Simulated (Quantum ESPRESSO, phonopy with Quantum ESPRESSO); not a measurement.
# KBr (Pm-3m): two roads to the force constants, part 2 of 4

Aim: phonons of KBr (Pm-3m) by perturbation theory and by displaced supercells.

Quantum ESPRESSO 7.5; DFT LDA, scalar-relativistic, plane waves, JTH PAW pseudopotentials.

So far. Step 2 (A first look): A gap of 3.5 eV opens on this mesh, so the crystal is taken as an insulator; the start stands at -2.6 GPa. Step 4 (Ground state): The cell stands at 0.01 GPa, close enough for phonons. The relaxed cell has a = 3.833 Å (conventional setting).

### Step 5. Linear response on the mesh

Linear response treats each wavevector in the unit cell, with no supercell; the 2×2×2 mesh fixes the range of the force constants to be had.

Input file ph.in:

```
phonons
&inputph
   prefix = 'x'
   outdir = './tmp'
   fildyn = 'x.dyn'
   tr2_ph = 1.0d-18
   epsil = .true.
   ldisp = .true.
   nq1 = 2
   nq2 = 2
   nq3 = 2
/
```

On the command line:

```console
$ OMP_NUM_THREADS=1 mpirun -n 4 ph.x -nk 4 -in ph.in > ph.out
```

Numbers of over 12 decimals in the logs are rounded to 6 here.

The program printed:

```text
[banners, grids, parts of the stress and lines that vanish by symmetry left out]
[banner, memory and clock lines left out]
Program PHONON v.7.5

     ./tmp/x.save/

     file K.upf: wavefunction(s)  3S 4S 3P 4P 0D renormalized
     file Br.upf: wavefunction(s)  4S 0S 4P 0P renormalized

     IMPORTANT: XC functional enforced from input :
     Exchange-correlation= PW
                           (   1   4   0   0   0   0   0)
     Any further DFT definition will be discarded
     Please, verify this is what you really want

     G-vector sticks info

     Check: negative core charge=   -0.000017

     negative rho (up, down):  4.301E-05 0.000E+00
     Reading collected, re-writing distributed wavefunctions in ./tmp/

     Dynamical matrices for ( 2, 2, 2)  uniform grid of q-points
     (   4 q-points):
       N         xq(1)         xq(2)         xq(3)
       1   0.000000000   0.000000000   0.000000000
       2   0.000000000   0.000000000  -0.500000000
[...]
Number and degeneracy of irreps per q-point
       N         xq(1)         xq(2)         xq(3)   N irreps
       1   0.000000000   0.000000000   0.000000000       2
        3   3
       2   0.000000000   0.000000000  -0.500000000       4
[...]
3   0.000000000  -0.500000000  -0.500000000       4
[...]
4  -0.500000000  -0.500000000  -0.500000000       2
        3   3

     Calculation of q =    0.0000000   0.0000000   0.0000000

     phonons

     bravais-lattice index     =            0
     lattice parameter (alat)  =       7.2427  a.u.
     unit-cell volume          =     379.9353 (a.u.)^3
     number of atoms/cell      =            2
     number of atomic types    =            2
     kinetic-energy cut-off    =      40.0000  Ry
     charge density cut-off    =     200.0000  Ry
     convergence threshold     =      1.0E-18
     beta                      =       0.7000
     number of iterations used =            4
     Exchange-correlation= PW
                           (   1   4   0   0   0   0   0)

     celldm(1)=    7.24275  celldm(2)=    0.00000  celldm(3)=    0.00000
     celldm(4)=    0.00000  celldm(5)=    0.00000  celldm(6)=    0.00000

     crystal axes: (cart. coord. in units of alat)
               a(1) = (  1.0000  0.0000  0.0000 )
               a(2) = (  0.0000  1.0000  0.0000 )
               a(3) = (  0.0000  0.0000  1.0000 )

     reciprocal axes: (cart. coord. in units 2 pi/alat)
               b(1) = (  1.0000  0.0000  0.0000 )
               b(2) = (  0.0000  1.0000  0.0000 )
               b(3) = (  0.0000  0.0000  1.0000 )

     Atoms inside the unit cell:

     Cartesian axes

     site n.  atom      mass           positions (alat units)
        1  K      39.0983   tau(    1) = (    0.00000    0.00000    0.00000  )
        2  Br     79.9040   tau(    2) = (    0.50000    0.50000    0.50000  )

     Computing dynamical matrix for
                    q = (   0.0000000   0.0000000   0.0000000 )

     49 Sym.Ops. (with q -> -q+G )

     G cutoff =  265.7521  (  18037 G-vectors)     FFT grid: ( 36, 36, 36)
     G cutoff =  212.6017  (  13037 G-vectors)  smooth grid: ( 30, 30, 30)
     number of k points=    20

     PseudoPot. # 1 for K  read from file:
     ./pseudo/K.upf
     Pseudo is Projector augmented-wave + core cor, Zval =  9.0
     Shape of augmentation charge: SINC**2

     PseudoPot. # 2 for Br read from file:
     ./pseudo/Br.upf
     Pseudo is Projector augmented-wave + core cor, Zval =  7.0
     Shape of augmentation charge: BESSEL

     Mode symmetry, O_h (m-3m)  point group:

     Electric field:
     Dielectric constant
     Born effective charges in two ways

     Atomic displacements:
     There are    2 irreducible representations

     Representation     1      3 modes -  To be done

     Representation     2      3 modes -  To be done

     Alpha used in Ewald sum =   2.0000

     negative rho (up, down):  4.301E-05 0.000E+00

     Electric Fields Calculation

      thresh= 1.000E-02 alpha_mix =  0.700 |ddv_scf|^2 =  2.477E-07

      [... iterations left out ...]
      thresh= 5.036E-10 alpha_mix =  0.700 |ddv_scf|^2 =  3.014E-19

     End of electric fields calculation

          Dielectric constant in cartesian axis

          (       3.147080657       0.000000000       0.000000000 )
          (       0.000000000       3.147080657       0.000000000 )
          (       0.000000000       0.000000000       3.147080657 )

          Effective charges (d Force / dE) in cartesian axis without acoustic sum rule applied (asr)

           atom    1  K     Mean Z*:        1.19606
      Ex  (        1.19606        0.00000        0.00000 )
      Ey  (        0.00000        1.19606        0.00000 )
      Ez  (        0.00000        0.00000        1.19606 )
           atom    2  Br    Mean Z*:       -1.20316
      Ex  (       -1.20316        0.00000        0.00000 )
      Ey  (        0.00000       -1.20316        0.00000 )
      Ez  (        0.00000        0.00000       -1.20316 )

          Effective charges Sum: Mean:       -0.00710
             -0.00710        0.00000        0.00000
              0.00000       -0.00710        0.00000
              0.00000        0.00000       -0.00710

          Effective charges (d Force / dE) in cartesian axis with asr applied:
           atom    1  K     Mean Z*:        1.19961
      E*x (        1.19961        0.00000        0.00000 )
      E*y (        0.00000        1.19961        0.00000 )
      E*z (        0.00000        0.00000        1.19961 )
           atom    2  Br    Mean Z*:       -1.19961
      E*x (       -1.19961        0.00000        0.00000 )
      E*y (        0.00000       -1.19961        0.00000 )
      E*z (        0.00000        0.00000       -1.19961 )

     Representation #   1 modes #   1   2   3

     Self-consistent Calculation

[...]
[... iterations left out ...]
[...]
End of self-consistent calculation

     Convergence has been achieved

     Representation #   2 modes #   4   5   6

     Self-consistent Calculation

[...]
End of self-consistent calculation

     Convergence has been achieved

     Number of q in the star =    1
     List of q in the star:
[...]
Dielectric constant in cartesian axis

          (       3.147080657       0.000000000       0.000000000 )
          (       0.000000000       3.147080657       0.000000000 )
          (       0.000000000       0.000000000       3.147080657 )

          Effective charges (d Force / dE) in cartesian axis without acoustic sum rule applied (asr)

           atom    1  K     Mean Z*:        1.19606
      Ex  (        1.19606        0.00000        0.00000 )
      Ey  (        0.00000        1.19606        0.00000 )
      Ez  (        0.00000        0.00000        1.19606 )
           atom    2  Br    Mean Z*:       -1.20316
      Ex  (       -1.20316        0.00000        0.00000 )
      Ey  (        0.00000       -1.20316        0.00000 )
      Ez  (        0.00000        0.00000       -1.20316 )

          Effective charges Sum: Mean:       -0.00710
             -0.00710        0.00000        0.00000
              0.00000       -0.00710        0.00000
              0.00000        0.00000       -0.00710

          Effective charges (d Force / dE) in cartesian axis with asr applied:
           atom    1  K     Mean Z*:        1.19961
      E*x (        1.19961        0.00000        0.00000 )
      E*y (        0.00000        1.19961        0.00000 )
      E*z (        0.00000        0.00000        1.19961 )
           atom    2  Br    Mean Z*:       -1.19961
      E*x (       -1.19961        0.00000        0.00000 )
      E*y (        0.00000       -1.19961        0.00000 )
      E*z (        0.00000        0.00000       -1.19961 )

          Effective charges (d P / du) in cartesian axis

           atom      1K
      Px  (        1.19606        0.00000        0.00000 )
      Py  (        0.00000        1.19606        0.00000 )
      Pz  (        0.00000        0.00000        1.19606 )
           atom      2Br
      Px  (       -1.20316        0.00000        0.00000 )
      Py  (        0.00000       -1.20316        0.00000 )
      Pz  (        0.00000        0.00000       -1.20316 )

     Diagonalizing the dynamical matrix

     q = (    0.000000000   0.000000000   0.000000000 )

 **************************************************************************
     freq (    1) =       0.044655 [THz] =       1.489532 [cm-1]
     freq (    2) =       0.044655 [THz] =       1.489532 [cm-1]
     freq (    3) =       0.044655 [THz] =       1.489532 [cm-1]
     freq (    4) =       3.185655 [THz] =     106.261998 [cm-1]
     freq (    5) =       3.185655 [THz] =     106.261998 [cm-1]
     freq (    6) =       3.185655 [THz] =     106.261998 [cm-1]
 **************************************************************************

     Mode symmetry, O_h (m-3m)  point group:

     freq (   1-   3) =          1.5  [cm-1]   --> T_1u G_15  G_4- I
     freq (   4-   6) =        106.3  [cm-1]   --> T_1u G_15  G_4- I

     Calculation of q =    0.0000000   0.0000000  -0.5000000
     [... set-up and bands at k+q left out ...]

     Mode symmetry, D_4h(4/mmm) point group:

     Atomic displacements:
     There are    4 irreducible representations

[...]
Message from routine init_vloc:
     Interpolation table for Vloc re-allocated

     Alpha used in Ewald sum =   2.0000

     negative rho (up, down):  4.301E-05 0.000E+00

     Representation #   1 mode #   1

[...]
Convergence has been achieved

     Representation #   2 modes #   2   3

[...]
Convergence has been achieved

     Representation #   3 mode #   4

[...]
Convergence has been achieved

     Representation #   4 modes #   5   6

[...]
Convergence has been achieved

     Number of q in the star =    3
     List of q in the star:
[...]
Diagonalizing the dynamical matrix

     q = (    0.000000000   0.000000000  -0.500000000 )

[...]
freq (    1) =       1.732553 [THz] =      57.791760 [cm-1]
     freq (    2) =       1.732553 [THz] =      57.791760 [cm-1]
     freq (    3) =       2.443006 [THz] =      81.489912 [cm-1]
     freq (    4) =       2.443006 [THz] =      81.489912 [cm-1]
     freq (    5) =       3.314497 [THz] =     110.559706 [cm-1]
     freq (    6) =       4.706465 [THz] =     156.990761 [cm-1]
[...]
Mode symmetry, D_4h(4/mmm) point group:

     freq (   1-   2) =         57.8  [cm-1]   --> E_g  X_5  M_5
     freq (   3-   4) =         81.5  [cm-1]   --> E_u  X_5' M_5'
     freq (   5-   5) =        110.6  [cm-1]   --> A_1g X_1  M_1
     freq (   6-   6) =        157.0  [cm-1]   --> A_2u X_4' M_4'

     Calculation of q =    0.0000000  -0.5000000  -0.5000000
     [... set-up and bands at k+q left out ...]

     Mode symmetry, D_4h(4/mmm) point group:

     Atomic displacements:
     There are    4 irreducible representations

[...]
Alpha used in Ewald sum =   2.0000

     negative rho (up, down):  4.301E-05 0.000E+00

     Representation #   1 mode #   1

[...]
Convergence has been achieved

     Representation #   2 mode #   2

[...]
Convergence has been achieved

     Representation #   3 modes #   3   4

[...]
Convergence has been achieved

     Representation #   4 modes #   5   6

[...]
Convergence has been achieved

     Number of q in the star =    3
     List of q in the star:
[...]
3  -0.500000000   0.000000000  -0.500000000

     Diagonalizing the dynamical matrix

     q = (    0.000000000  -0.500000000  -0.500000000 )

[...]
freq (    1) =       1.479333 [THz] =      49.345226 [cm-1]
     freq (    2) =       2.285173 [THz] =      76.225181 [cm-1]
     freq (    3) =       2.564151 [THz] =      85.530885 [cm-1]
     freq (    4) =       2.564151 [THz] =      85.530885 [cm-1]
     freq (    5) =       3.905883 [THz] =     130.286220 [cm-1]
     freq (    6) =       3.905883 [THz] =     130.286220 [cm-1]
[...]
Mode symmetry, D_4h(4/mmm) point group:

     freq (   1-   1) =         49.3  [cm-1]   --> B_1u X_2' M_2'
     freq (   2-   2) =         76.2  [cm-1]   --> A_2u X_4' M_4'
     freq (   3-   4) =         85.5  [cm-1]   --> E_u  X_5' M_5'
     freq (   5-   6) =        130.3  [cm-1]   --> E_u  X_5' M_5'

     Calculation of q =   -0.5000000  -0.5000000  -0.5000000
     [... set-up and bands at k+q left out ...]

     Mode symmetry, O_h (m-3m)  point group:

     Atomic displacements:
     There are    2 irreducible representations

     Representation     1      3 modes -  To be done

     Representation     2      3 modes -  To be done

     Alpha used in Ewald sum =   2.0000

     negative rho (up, down):  4.301E-05 0.000E+00

     Representation #   1 modes #   1   2   3

     Self-consistent Calculation

[...]
[... iterations left out ...]
[...]
End of self-consistent calculation

     Convergence has been achieved

     Representation #   2 modes #   4   5   6

     Self-consistent Calculation

      thresh= 1.000E-02 alpha_mix =  0.700 |ddv_scf|^2 =  2.082E-06

      [... iterations left out ...]
      thresh= 2.603E-10 alpha_mix =  0.700 |ddv_scf|^2 =  8.122E-21

     End of self-consistent calculation

     Convergence has been achieved

     Number of q in the star =    1
     List of q in the star:
          1  -0.500000000  -0.500000000  -0.500000000

     Diagonalizing the dynamical matrix

     q = (   -0.500000000  -0.500000000  -0.500000000 )

 **************************************************************************
     freq (    1) =       2.892522 [THz] =      96.484150 [cm-1]
     freq (    2) =       2.892522 [THz] =      96.484150 [cm-1]
     freq (    3) =       2.892522 [THz] =      96.484150 [cm-1]
     freq (    4) =       3.527660 [THz] =     117.670079 [cm-1]
     freq (    5) =       3.527660 [THz] =     117.670079 [cm-1]
     freq (    6) =       3.527660 [THz] =     117.670079 [cm-1]
 **************************************************************************

     Mode symmetry, O_h (m-3m)  point group:

     freq (   1-   3) =         96.5  [cm-1]   --> T_2g G_25' G_5+
     freq (   4-   6) =        117.7  [cm-1]   --> T_1u G_15  G_4-
```

The job ended after 97 s (4 MPI ranks of Intel Xeon 6975P-C (Granite Rapids), shared host; 6.4 min of CPU time).

Numbers from this step:

- miss of the charge sum rule: 0.007100 e
- largest acoustic frequency at the zone centre before the sum rule: 1.49 cm⁻¹
- highest optical zone-centre mode (no LO-TO term): 106.3 cm⁻¹
- lowest optical zone-centre mode: 106.3 cm⁻¹
- mean high-frequency dielectric constant: 3.147
- largest Born charge in size (third of the trace): 1.203 e
- lowest mode on the q mesh (acoustic ones at the zone centre apart): 49.35 cm⁻¹

Frequencies (cm⁻¹) at each irreducible wavevector; negative means imaginary. Frequencies by wavevector:

```csv
q (fractions),star,mode 1,mode 2,mode 3,mode 4,mode 5,mode 6
0 0 0,1,1.49,1.49,1.49,106.3,106.3,106.3
0 0 -0.5,3,57.79,57.79,81.49,81.49,110.6,157
0 -0.5 -0.5,3,49.35,76.23,85.53,85.53,130.3,130.3
-0.5 -0.5 -0.5,1,96.48,96.48,96.48,117.7,117.7,117.7
```

Born charge (rows field, columns displacement), before the sum rule (e), principal values of the symmetric part by kind of site:

```csv
atom,atoms with these values,low,middle,high,mean
K1,1,1.20,1.20,1.20,1.20
Br2,1,-1.20,-1.20,-1.20,-1.20
```

In full for Br2:

```
-1.20  0.00  0.00
 0.00 -1.20  0.00
 0.00  0.00 -1.20
```

High-frequency dielectric tensor:

```
3.15 0.00 0.00
0.00 3.15 0.00
0.00 0.00 3.15
```

The acoustic modes at Γ come out as far as 1.5 cm⁻¹ from zero, where they should vanish, a small numerical error; the Born charges miss their sum rule by 0.0071 e, which is good.

### Step 6. Force constants in real space

The dynamical matrices of the mesh are Fourier-transformed to force constants in real space, after the long-range dipole part is taken out.

Input file q2r.in:

```
&input
   fildyn = 'x.dyn'
   zasr = 'crystal'
   flfrc = 'x.fc'
/
```

On the command line:

```console
$ q2r.x < q2r.in > q2r.out
```

The program printed:

```text
[banners, grids, parts of the stress and lines that vanish by symmetry left out]
[banner, memory and clock lines left out]
Program Q2R v.7.5

  reading grid info from file x.dyn0

  reading force constants from file x.dyn1
 macroscopic fields = T
   3.14708   0.00000   0.00000
   0.00000   3.14708   0.00000
[...]
na=            1
[...]
na=            2
[...]
0.00000  -1.20316   0.00000
   0.00000   0.00000  -1.20316
  Norm of the difference between old and new effective charges:    0.00870146
  alpha Ewald:    1.328760
  nqs=            1
 q=   0.00000000  0.00000000  0.00000000
  reading force constants from file x.dyn2
  alpha Ewald:    1.328760
  nqs=            3
 q=   0.00000000  0.00000000 -0.50000000
[...]
reading force constants from file x.dyn3
  alpha Ewald:    1.328760
  nqs=            3
[...]
q=  -0.50000000  0.00000000 -0.50000000
  reading force constants from file x.dyn4
  alpha Ewald:    1.328760
  nqs=            1
 q=  -0.50000000 -0.50000000 -0.50000000

      q-space grid ok, #points =    8

      fft-check success (sum of imaginary terms < 10^-12)
```

The job ended after 0.69 s (1 thread).

### Step 7. Interpolated phonon bands

From the force constants any wavevector is cheap; points of the mesh come back as solved, but for the sum rule and, in polar crystals, the LO-TO term at Γ; the rest is interpolation.

Input file matdyn.in:

```
&input
   asr = 'crystal'
   flfrc = 'x.fc'
   flfrq = 'x.freq'
   flvec = 'x.modes'
   q_in_band_form = .true.
   q_in_cryst_coord = .true.
/
8
  0.0000000   0.0000000   0.0000000  12  ! GAMMA
  0.0000000   0.5000000   0.0000000  12  ! X
  0.5000000   0.5000000   0.0000000  12  ! M
  0.0000000   0.0000000   0.0000000  12  ! GAMMA
  0.5000000   0.5000000   0.5000000  12  ! R
  0.0000000   0.5000000   0.0000000   1  ! X
  0.5000000   0.5000000   0.5000000  12  ! R
  0.5000000   0.5000000   0.0000000   1  ! M
```

On the command line:

```console
$ matdyn.x -in matdyn.in > matdyn.out
```

The program printed:

```text
[banner, memory and clock lines left out]
Program MATDYN v.7.5

 mass for atomic type   1 not given; uses mass from file x.fc
 mass for atomic type   2 not given; uses mass from file x.fc
 Norm of the difference between old and new effective charges:    4.254e-17

 Norm of the difference between old and new force-constants:   1.29784e-05
```

Wall time 0.7 s (1 thread).

This step gave:

```
lowest frequency on the path : 0 cm⁻¹
```

Matdyn.x, sum rule crystal. The phonon branches at the labelled points (cm⁻¹):

```csv
point,branch 1,branch 2,branch 3,branch 4,branch 5,branch 6
Γ,0,0,0,106,106,163
halfway,34,34,74,97,97,162
X,58,58,82,82,111,157
halfway,54,79,79,92,115,141
M,49,76,86,86,130,130
halfway,42,60,88,90,122,138
Γ,0,0,0,106,106,163
halfway,66,66,91,112,112,124
R,96,96,96,118,118,118
halfway,77,77,89,98,115,132
X,58,58,82,82,111,157
jump to R,96,96,96,118,118,118
halfway,77,89,89,99,125,125
M,49,76,86,86,130,130
```

The phonon branches as a text plot (rows in cm⁻¹):

```
    159 |********               *****                    *
    153 |        **           **     *                 **
    146 |          *         *
    139 |           *                 *              **
    132 |            *****  *          *            *          **
    125 |            **  ****           *        ***        ***
    119 |           *        *           ***********      **
    112 |      *****          ***    ******     **  ****** *
    105 |***                    *****             **        *
     98 |   * *           *** **              **    *     *  *
     92 |    *     ***   *   *          ******* *******    ****
     85 |    ****** ****** **          *   *      **   ***  * ***
     78 |        **********  *            *        **        * **
     71 |   *              *          *  *           **
     64 |        **         * *         *             **      *
     58 |      *****                 * *               ***
     51 |  *  *     ******** * *                               **
     44 |                   * *       *
     37 |    *               *  *   **
     31 |   *                 **
     24 | **                   **  **
     17 |                       **
     10 |**                      * *
      3 |*                        *
         Γ      X      M          Γ            R        X|R     M
```

All branches are real along the path.

[end of part 2 of 4]

[Host names and launcher messages were left out of these logs when they were recorded.]

[Logs are printed without paths, hosts, clocks, repeated set-up lines and the standing remarks that a program may print on its own settings, such as how far it seeks lower states.]

[Hosts, paths, dates, database ids (printed as entryN), source tags and the programs' standing remarks are cut or masked in the printed files.]
